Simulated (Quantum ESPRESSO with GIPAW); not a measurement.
# Reading a 11B spectrum of RbBe2BO3F2

A crystal of composition RbBe2BO3F2 (one database entry, not always the ambient form) has the 11B spectrum and parameters below, calculated by GIPAW (PBEsol; shifts against BF3.Et2O, scatter of the reference line 2 ppm; spans on the shift scale).

```
line  δ_iso (ppm)  relative area  span (ppm)  skew
   A         20.0              1         1.9  1.00
```

What coordination and symmetry does each B site have?

A: skew ±1 point to an axis of order three or more.  The structure behind these values (space group R32; other structures could give like values):

```
line  surroundings  neighbours  bonds (Å)  site symmetry
   A           BO3           3      1.377             32
```

Measured cost of this study's runs, whether or not they are used above (PBEsol, RbBe2BO3F2, 9 atoms, k-mesh 4×4×4, cutoff 55 Ry), all on 4 MPI ranks of Arm Neoverse V2, shared host:

| program | run | wall time |
| --- | --- | --- |
| Quantum ESPRESSO's pw.x | SCF | 59 s |
| Quantum ESPRESSO's gipaw.x | NMR shieldings | 5 min |

Each time is that of one step. Some steps read the files of earlier runs, which need not all be listed here.

[Banner, clock, file and message-heading lines were taken out of the pw.x and gipaw.x logs.]

[Logs are printed without paths, hosts, clocks, repeated set-up lines and the standing remarks that a program may print on its own settings, such as how far it seeks lower states.]

[Hosts, paths, dates, database ids (printed as entryN), source tags and the programs' standing remarks are cut or masked in the printed files.]

[This study's Quantum ESPRESSO runs used a patched development version (8.0dev).]
